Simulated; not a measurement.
## F_i (6-fold void) (−1) in a 60-atom cell of CsCaF3 (Pm-3m)

Aim: the structure, spin and electronic states of F_i (6-fold void) in CsCaF3 (Pm-3m) with charge −1. The model is a cell of 60 host atoms with 1 F put in.

Calculated with an electronic-structure code; plane-wave PAW DFT, PBEsol; relaxation and single points of a defect supercell at fixed charge in a uniform background.

**1. Starting point**

The cell holds 61 atoms: 12 Cs, 12 Ca and 37 F. Cell: a = 10.048 Å, b = 12.710 Å, c = 8.987 Å, α = 90.0°, β = 90.0°, γ = 108.4°. It derives from CsCaF3 (space group Pm-3m). Nearest the centre at fractional (0.667, 0.667, 0.250): F61 at 0.00 Å, F39 at 2.25 Å, F42 at 2.25 Å, Cs33 at 2.25 Å, Cs48 at 2.25 Å, F41 at 2.25 Å, F38 at 2.25 Å, Ca36 at 3.18 Å. The cell carries charge −1.

Coordinates:

```xyz
61
Lattice="8.9875 4.4937 0.0000 -8.9875 8.9875 0.0000 0.0000 0.0000 8.9875" Properties=species:S:1:pos:R:3 pbc="T T T"
Cs    0.0000    0.0000    0.0000
Cs    0.0000    4.4937    0.0000
Cs    4.4937    4.4937    0.0000
Ca   -2.2469    2.2469    2.2469
Ca    2.2469    2.2469    2.2469
Ca    2.2469    6.7406    2.2469
F     0.0000    2.2469    2.2469
F     4.4937    2.2469    2.2469
F     4.4937    6.7406    2.2469
F    -2.2469    4.4937    2.2469
F     2.2469    4.4937    2.2469
F     6.7406    4.4937    2.2469
F    -2.2469    2.2469    0.0000
F     2.2469    2.2469    0.0000
F     2.2469    6.7406    0.0000
Cs    0.0000    0.0000    4.4937
Cs    0.0000    4.4937    4.4937
Cs    4.4937    4.4937    4.4937
Ca   -2.2469    2.2469    6.7406
Ca    2.2469    2.2469    6.7406
Ca    2.2469    6.7406    6.7406
F     0.0000    2.2469    6.7406
F     4.4937    2.2469    6.7406
F     4.4937    6.7406    6.7406
F    -2.2469    4.4937    6.7406
F     2.2469    4.4937    6.7406
F     6.7406    4.4937    6.7406
F    -2.2469    2.2469    4.4937
F     2.2469    2.2469    4.4937
F     2.2469    6.7406    4.4937
Cs   -4.4937    4.4937    0.0000
Cs   -4.4937    8.9875    0.0000
Cs    0.0000    8.9875    0.0000
Ca   -6.7406    6.7406    2.2469
Ca   -2.2469    6.7406    2.2469
Ca   -2.2469   11.2343    2.2469
F    -4.4937    6.7406    2.2469
F     0.0000    6.7406    2.2469
F     0.0000   11.2343    2.2469
F    -6.7406    8.9875    2.2469
F    -2.2469    8.9875    2.2469
F     2.2469    8.9875    2.2469
F    -6.7406    6.7406    0.0000
F    -2.2469    6.7406    0.0000
F    -2.2469   11.2343    0.0000
Cs   -4.4937    4.4937    4.4937
Cs   -4.4937    8.9875    4.4937
Cs    0.0000    8.9875    4.4937
Ca   -6.7406    6.7406    6.7406
Ca   -2.2469    6.7406    6.7406
Ca   -2.2469   11.2343    6.7406
F    -4.4937    6.7406    6.7406
F     0.0000    6.7406    6.7406
F     0.0000   11.2343    6.7406
F    -6.7406    8.9875    6.7406
F    -2.2469    8.9875    6.7406
F     2.2469    8.9875    6.7406
F    -6.7406    6.7406    4.4937
F    -2.2469    6.7406    4.4937
F    -2.2469   11.2343    4.4937
F     0.0000    8.9875    2.2469
```

The host's dielectric constants go in as inputs: 2.41 for the electrons alone, 9.75 with the ions, from a response run on this crystal (DFPT, PBEsol) at that run's own cell.

The cell's shortest repeat is 9.0 Å.

**2. Relaxation, PBEsol**

Each atom starts 0.05 Å or so off its site in a random direction: a symmetric start keeps its symmetry, and would miss off-centre moves and Jahn–Teller distortions. Forces are taken at one point at (¼, ¼, ¼). The cell holds 1 electron more than the neutral one, with a uniform background that keeps it neutral on the whole.

qm1.relax/input.yaml

```yaml
crystal:
  lattice:
    - [8.98746522, 4.49373261, 0.0]
    - [-4.49373261, 4.49373261, 0.0]
    - [0.0, 0.0, 4.49373261]
  atoms:
    - { symbol: Cs, position: [0.0, 0.0, 0.0] }
    - { symbol: Cs, position: [0.33333333, 0.66666667, 0.0] }
    - { symbol: Cs, position: [0.66666667, 0.33333333, 0.0] }
    - { symbol: Ca, position: [0.0, 0.5, 0.5] }
    - { symbol: Ca, position: [0.33333333, 0.16666667, 0.5] }
    - { symbol: Ca, position: [0.66666667, 0.83333333, 0.5] }
    - { symbol: F, position: [0.16666667, 0.33333333, 0.5] }
    - { symbol: F, position: [0.5, 0.0, 0.5] }
    - { symbol: F, position: [0.83333333, 0.66666667, 0.5] }
    - { symbol: F, position: [0.16666667, 0.83333333, 0.5] }
    - { symbol: F, position: [0.5, 0.5, 0.5] }
    - { symbol: F, position: [0.83333333, 0.16666667, 0.5] }
    - { symbol: F, position: [0.0, 0.5, 0.0] }
    - { symbol: F, position: [0.33333333, 0.16666667, 0.0] }
    - { symbol: F, position: [0.66666667, 0.83333333, 0.0] }
  supercell: [1, 2, 2]
  defects:
    - { interstitial: { symbol: F, position: [0.666667, 0.666667, 0.25] } }
total_charge: -1
basis:
  ecutwfc: 420
  xc_grid: 2
hamiltonian:
  xc: pbesol
kpoints:
  mp_grid: { grid: [1, 1, 1], shift: [0.25, 0.25, 0.25] }
scf:
  occupations: { method: fixed }
  max_iter: 60
output:
  forces: true
  charged_corrections: { epsilon: 2.41, static_epsilon: 9.75 }
relax:
  f_tol: 0.02
  max_steps: 80
  random_displacement: { amplitude: 0.05, seed: 2315 }
checkpoint:
  write: "../qm1.relax.run"
  compress: false
  write_wavefunctions: true
  write_every: 100000
```

Started as:

```sh
$ dft run input.yaml --threads 4 --pin off --max-ram 7536MiB --backend cpu --events-out ev --progress --plain --runs-dir out
```

Numbers of over 12 decimals in the logs are rounded to 6 here.

Output:

```text
[... repeated set-up lines and file paths are left out, and long positions are rounded to six places ...]
Engine: dft, aarch64-unknown-linux-gnu
Pseudopotentials: kind: paw
Pseudopotential: Cs, paw, valence charge 9, recommended cutoff 420 eV (normal), Cs.paw
Pseudopotential: Ca, paw, valence charge 10, recommended cutoff 420 eV (normal), Ca.paw
Pseudopotential: F, paw, valence charge 7, recommended cutoff 420 eV (normal), F.paw
Functional definition: PBEsol
  exchange = pbesol_x
  correlation = pbesol_c
Crystal: 61 atoms, lattice volume = 1088.937 Å³
Basis set: ecut = 420 eV, 21293 PW (Γ), exchange–correlation on 144×180×128 points (8 copies of the dense FFT grid, shifted against one another)
Bands: 305, of which v1, the nominal top of the filled ones, is band 244 counted from 1 (243 counted from 0)
Symmetry: 1 space group operations
k-points: 1
Non-local potential: Cs, projectors of the file, l = 0: 3, l = 1: 2, l = 2: 2, l = 3: 2
Non-local potential: Ca, projectors of the file, l = 0: 3, l = 1: 2, l = 2: 2
Non-local potential: F, projectors of the file, l = 0: 2, l = 1: 2, l = 2: 1
PAW form: soft (Blöchl's): semilocal exchange-correlation on the pseudo side does not see the compensation charge
PAW frozen core: Cs, regenerated for the run's functional, and the local potential with it (the file was generated under x = pbe(κ = 0.804, μ = 0.219515), c = pbe(β = 0.066725))
PAW frozen core: Ca, regenerated for the run's functional, and the local potential with it (the file was generated under x = pbe(κ = 0.804, μ = 0.219515), c = pbe(β = 0.066725))
PAW frozen core: F, regenerated for the run's functional, and the local potential with it (the file was generated under x = pbe(κ = 0.804, μ = 0.219515), c = pbe(β = 0.066725))
PAW one-centre angular grid: Cs, 194 points (default); XC on 64 Gauss nodes
PAW one-centre angular grid: Ca, 110 points (default); XC on 64 Gauss nodes
PAW one-centre angular grid: F, 110 points (default); XC on 64 Gauss nodes
Initial density: superposition of atomic densities (neutral atoms scaled as one to the charged cell's electrons: chi_scale 0, normalization atom), corrected by the library's trained network
Initial wavefunctions: pseudopotential atomic-orbital guess
Functional: x = pbesol(κ = 0.804, μ = 0.123457), c = pbesol(β = 0.046)
SCF iter   1: F=—  HF=-118268.941656 eV  |F-HF|=—  |Δ(HF+E_count)|=         —  Δρ=1.76e-2  dr2=2.27e0  ethr=1.77e-3  ⟨swp⟩=7.0  Hψ=912  notcnv=0  defer=59
preconditioner: auto → Resta (q_TF=auto, 2.387 Å⁻¹)  ε∞=3.1  [insulator: Δε(μ)=4.421 eV  Ē_g=16.866 eV  n_scr=252 (ndim 8)  ℏωp=24.2 eV  f_vac=0.027  ε∞_Penn≈3.1]
SCF iter   2: F=—  HF=-118268.327345 eV  |F-HF|=—  |Δ(HF+E_count)|=   6.14e-1  Δρ=4.69e-3  dr2=1.42e-1  ethr=4.64e-4  ⟨swp⟩=5.0  Hψ=567  notcnv=0  defer=59
SCF iter   3: F=—  HF=-118268.295373 eV  |F-HF|=—  |Δ(HF+E_count)|=   3.20e-2  Δρ=1.38e-3  dr2=3.04e-2  ethr=2.90e-5  ⟨swp⟩=4.0  Hψ=664  notcnv=0  defer=59
SCF iter   4: F=—  HF=-118268.290048 eV  |F-HF|=—  |Δ(HF+E_count)|=   5.33e-3  Δρ=4.57e-4  dr2=2.30e-3  ethr=6.23e-6  ⟨swp⟩=6.0  Hψ=501  notcnv=0  defer=59
SCF iter   5: F=—  HF=-118268.290668 eV  |F-HF|=—  |Δ(HF+E_count)|=   6.20e-4  Δρ=3.69e-4  dr2=9.07e-4  ethr=4.72e-7  ⟨swp⟩=2.0  Hψ=528  notcnv=0  defer=59
SCF iter   6: F=—  HF=-118268.290476 eV  |F-HF|=—  |Δ(HF+E_count)|=   1.91e-4  Δρ=4.70e-5  dr2=2.13e-5  ethr=1.86e-7  ⟨swp⟩=3.0  Hψ=453  notcnv=0  defer=59
SCF iter   7: F=-118268.290493 eV  HF=-118268.290494 eV  |F-HF|=4.60e-7  |Δ(HF+E_count)|=   1.75e-5  Δρ=1.53e-5  dr2=1.71e-6  ethr=2.05e-9  ⟨swp⟩=4.0  Hψ=953  notcnv=0
SCF 1 converged in 7 iterations: F = -118268.290493 eV  dr2 = 1.71e-6
  greatest PAW one-centre occupation: 0.996 electrons in one spin orbital (limit 2), on the Ca atom at site 20 (counted from 0), in its partial waves of l = 0
relax step   1: F+E_penalty+E_count = -118268.29049330 eV  Δ(F+E_penalty+E_count) = +0.000e0 eV  max|allowed force component| = 2.491e0 eV/Å  Δτ_max = 0.0000 Å  (7 SCF iters, dr2 threshold 1.00e-5 eV, accepted)
[... the SCF cycles and remarks between the steps are left out from here to the last step ...]
relax step   2: F+E_penalty+E_count = -118270.33914129 eV  Δ(F+E_penalty+E_count) = -2.049e0 eV  max|allowed force component| = 1.279e0 eV/Å  Δτ_max = 0.1950 Å  (6 SCF iters, dr2 threshold 1.00e-4 eV, accepted)
relax step   3: F+E_penalty+E_count = -118271.21218637 eV  Δ(F+E_penalty+E_count) = -8.730e-1 eV  max|allowed force component| = 4.309e-1 eV/Å  Δτ_max = 0.1993 Å  (5 SCF iters, dr2 threshold 1.00e-4 eV, accepted)
relax step   4: F+E_penalty+E_count = -118271.44525847 eV  Δ(F+E_penalty+E_count) = -2.331e-1 eV  max|allowed force component| = 1.903e-1 eV/Å  Δτ_max = 0.1950 Å  (7 SCF iters, dr2 threshold 2.11e-5 eV, accepted)
relax step   5: F+E_penalty+E_count = -118271.53902245 eV  Δ(F+E_penalty+E_count) = -9.376e-2 eV  max|allowed force component| = 2.814e-1 eV/Å  Δτ_max = 0.2000 Å  (7 SCF iters, dr2 threshold 4.11e-6 eV, accepted)
relax step   6: F+E_penalty+E_count = -118271.63949627 eV  Δ(F+E_penalty+E_count) = -1.005e-1 eV  max|allowed force component| = 2.197e-1 eV/Å  Δτ_max = 0.2000 Å  (6 SCF iters, dr2 threshold 1.54e-5 eV, accepted)
relax step   7: F+E_penalty+E_count = -118271.75806160 eV  Δ(F+E_penalty+E_count) = -1.186e-1 eV  max|allowed force component| = 1.600e-1 eV/Å  Δτ_max = 0.1954 Å  (6 SCF iters, dr2 threshold 2.94e-5 eV, accepted)
relax step   8: F+E_penalty+E_count = -118271.84630051 eV  Δ(F+E_penalty+E_count) = -8.824e-2 eV  max|allowed force component| = 2.931e-2 eV/Å  Δτ_max = 0.1847 Å  (7 SCF iters, dr2 threshold 1.36e-5 eV, accepted)
SCF iter   1: F=—  HF=-118271.853193 eV  |F-HF|=—  |Δ(HF+E_count)|=         —  Δρ=1.34e-3  dr2=1.19e-2  ethr=2.56e-5  ⟨swp⟩=5.0  Hψ=624  notcnv=0  defer=59
SCF iter   2: F=—  HF=-118271.849349 eV  |F-HF|=—  |Δ(HF+E_count)|=   3.84e-3  Δρ=5.77e-4  dr2=2.24e-3  ethr=2.43e-6  ⟨swp⟩=2.0  Hψ=522  notcnv=0  defer=59
SCF iter   3: F=—  HF=-118271.848612 eV  |F-HF|=—  |Δ(HF+E_count)|=   7.38e-4  Δρ=1.20e-4  dr2=8.65e-5  ethr=4.60e-7  ⟨swp⟩=2.0  Hψ=452  notcnv=0  defer=59
SCF iter   4: F=—  HF=-118271.847986 eV  |F-HF|=—  |Δ(HF+E_count)|=   6.25e-4  Δρ=5.68e-5  dr2=2.25e-5  ethr=1.77e-8  ⟨swp⟩=3.0  Hψ=480  notcnv=0  defer=56
SCF iter   5: F=—  HF=-118271.847985 eV  |F-HF|=—  |Δ(HF+E_count)|=   1.32e-6  Δρ=1.51e-5  dr2=2.28e-6  ethr=4.61e-9  ⟨swp⟩=2.0  Hψ=452  notcnv=0  defer=56
SCF iter   6: F=—  HF=-118271.847985 eV  |F-HF|=—  |Δ(HF+E_count)|=   5.77e-7  Δρ=3.85e-6  dr2=1.74e-7  ethr=4.67e-10  ⟨swp⟩=2.0  Hψ=451  notcnv=0  defer=56
SCF iter   7: F=-118271.847985 eV  HF=-118271.847985 eV  |F-HF|=3.07e-8  |Δ(HF+E_count)|=   8.95e-8  Δρ=2.58e-6  dr2=4.42e-8  ethr=2.05e-11  ⟨swp⟩=4.0  Hψ=987  notcnv=0
SCF 9 converged in 7 iterations: F = -118271.847985 eV  dr2 = 4.42e-8
relax step   9: F+E_penalty+E_count = -118271.84798544 eV  Δ(F+E_penalty+E_count) = -1.685e-3 eV  max|allowed force component| = 5.694e-3 eV/Å  Δτ_max = 0.0253 Å  (7 SCF iters, accepted)
NSCF: frozen V_eff on 1 k-points
the band table was solved once a step of the walk had ended and its energy, with any forces and stress, was formed, with the checks that follow a solve (1365 applications of the Hamiltonian). They found nothing against the state; [...]
SCF converged after 7 iterations
Free energy (F): -118271.847985 eV
Harris-Foulkes:  -118271.847985 eV  (|F-HF|=3.07e-8)
Internal energy: -118271.847985 eV  (E = F + TS)
E sigma→0 (E₀):  -118271.847985 eV
Fermi energy:    3.909024 eV
--- Per-component energies (eV) ---
  E_band       = -2947.660614
  E_kinetic    = 12727.133215
  E_local      = -34654.692596  (includes V_loc(G=0)·N_el)
  E_nonlocal   = 3878.997575
  E_hartree    = 12972.162216
  E_xc         = -6658.425690
  E_vxc        = -7371.164551  (∫ρ·V_xc dr)
  E_paw        = -77008.112687  (= ΣΔE_a)
  E_vpaw       = -3472.310494  (= ΣTr[D̂ρ^β])
  E_aug_tail   = 0.075192  (compensation charges beyond the density's cutoff)
  E_ewald      = -29533.711040
  E_core_change = 4.725830  (= ΣΔE_core)
  E_smearing   = -0.000000  (= −TS)
  E_closure    = -0.000000  (closes the sum)
  E_deformation_potential = -14.698981  (in the stress; not in F)
  Σ components = -118271.847985   (vs F -118271.847985, Δ=0.00e0)
--- Forces (eV/Å), atoms counted from 1 ---
  atom   1  Cs    -0.00073458     0.00267034    -0.00015921
  atom   2  Cs     0.00004395    -0.00191776    -0.00172422
  [... 3 atoms left out ...]
  atom   6  Ca     0.00139385    -0.00325556     0.00011798
  [... 26 atoms left out ...]
  atom  33  Cs    -0.00025505     0.00016032     0.00049982
  atom  34  Ca     0.00099753     0.00224703     0.00039960
  [... 1 atom left out ...]
  atom  36  Ca     0.00041217     0.00559892     0.00040111
  [... 1 atom left out ...]
  atom  38  F     -0.00118522    -0.00299559     0.00166536
  atom  39  F     -0.00043984    -0.00329470    -0.00031287
  [... 1 atom left out ...]
  atom  41  F      0.00210654    -0.00161167    -0.00040008
  atom  42  F     -0.00168177     0.00096483    -0.00020463
  [... 5 atoms left out ...]
  atom  48  Cs     0.00056946    -0.00064350    -0.00215693
  [... 12 atoms left out ...]
  atom  61  F      0.00053379    -0.00030968     0.00170855
  max |Σ_I F_I| component: 5.92e-5 eV/Å
--- Charged-cell corrections in eV (Makov–Payne, q = -1.000 e, ε = 9.750) ---
  F (periodic)     = -118271.847985  (uncorrected; the corrections below are reported, never added to it)
  E_corr1          = +0.199289  (monopole, q²α_M/2εL)
  F Makov-Payne    = -118271.648696  (F + E_corr1; no measured alignment; for a localised charge, not one spread in a band: unchecked)
  no potential alignment in this run, which stands beside a crystal: run the host's input off dft write-host-input, and read the two finished runs by dft place-levels (neither reads a slab, a wire or a sheet, whose cell leaves a vacuum)
--- Band table (eV) ---
  k-point 0: bands = ["-32.7808", "-32.7767", "-32.7736", "-32.7705", [... 297 left out ...] "12.6866", "12.7337", "12.7685", "12.8519"]
--- Relaxed structure (9 steps of the walk, 9 accepted, 0 SCFs on fresh bases) ---
  F+E_penalty+E_count = -118271.84798544 eV   max|allowed force component| = 5.694e-3 eV/Å
  atoms:
    - { symbol: Cs, position: [0.002680, 0.003238, 0.004012] }
    - { symbol: Cs, position: [0.326363, 0.328022, -0.016282] }
    [... 3 atoms left out ...]
    - { symbol: Ca, position: [0.648675, 0.430203, 0.250256] }
    [... 26 atoms left out ...]
    - { symbol: Cs, position: [0.679145, 0.678619, -0.016624] }
    - { symbol: Ca, position: [0.005906, 0.749645, 0.250260] }
    [... 1 atom left out ...]
    - { symbol: Ca, position: [0.668705, 0.918358, 0.250273] }
    [... 1 atom left out ...]
    - { symbol: F, position: [0.413049, 0.414586, 0.250191] }
    - { symbol: F, position: [0.842472, 0.840021, 0.250299] }
    [... 1 atom left out ...]
    - { symbol: F, position: [0.487681, 0.764476, 0.250321] }
    - { symbol: F, position: [0.857722, 0.578318, 0.250275] }
    [... 5 atoms left out ...]
    - { symbol: Cs, position: [0.679090, 0.678642, 0.517164] }
    [... 12 atoms left out ...]
    - { symbol: F, position: [0.593007, 0.592774, 0.250226] }
```

Wall time 1.8 min (4 threads of Arm Neoverse V2, shared host); peak memory 2.1 GiB.

Step by step:

| step | energy less that of the first step (eV) | largest force component (eV/Å) |
| --- | --- | --- |
| 1 | 0.0000 | 2.4911 |
| 2 | -2.0486 | 1.2786 |
| 3 | -2.9217 | 0.4309 |
| 4 | -3.1548 | 0.1903 |
| 5 | -3.2485 | 0.2814 |
| 6 | -3.3490 | 0.2197 |
| 7 | -3.4676 | 0.1600 |
| 8 | -3.5558 | 0.0293 |
| 9 | -3.5575 | 0.0057 |

The atoms that moved most (Å, from the sites as typed, ahead of the random displacement, the mean shift of all atoms taken out):

| atom | dx | dy | dz | length |
| --- | --- | --- | --- | --- |
| F38 | -0.009 | -1.164 | -0.001 | 1.164 |
| F61 | 0.007 | -1.000 | 0.000 | 1.001 |
| Ca6 | -0.278 | 0.035 | 0.000 | 0.280 |
| Ca35 | 0.277 | 0.042 | 0.000 | 0.280 |
| F42 | 0.270 | 0.059 | 0.000 | 0.276 |
| F10 | -0.266 | 0.013 | 0.000 | 0.266 |
| F41 | -0.236 | 0.069 | 0.000 | 0.246 |
| F11 | 0.230 | 0.005 | 0.000 | 0.230 |

The largest force component ends at 0.0057 eV/Å, within the tolerance of 0.02 eV/Å. The energy fell by 3.56 eV, counted from the randomly displaced start.

Neighbours of F61 at the end:

| atom | distance (Å) |
| --- | --- |
| Ca6 | 2.305 |
| Ca35 | 2.315 |
| F38 | 2.410 |
| Cs33 | 2.664 |
| Cs48 | 2.664 |
| F41 | 2.710 |
| F42 | 2.724 |
| F39 | 3.343 |
| F30 | 3.354 |
| F15 | 3.354 |
| F44 | 3.359 |
| F59 | 3.359 |

(Part 1 of 2 ends here.)

[Logs are printed without paths, hosts, clocks, repeated set-up lines and the standing remarks that a program may print on its own settings, such as how far it seeks lower states.]

[Hosts, paths, dates, database ids (printed as entryN), source tags and the programs' standing remarks are cut or masked in the printed files.]

[A defect's name tells the site on which it was built; relaxed atoms can leave that site.]

[For some hosts the program warned that the k-mesh of the response run may be too coarse for force constants and the static dielectric constant; such warnings are not shown here.]
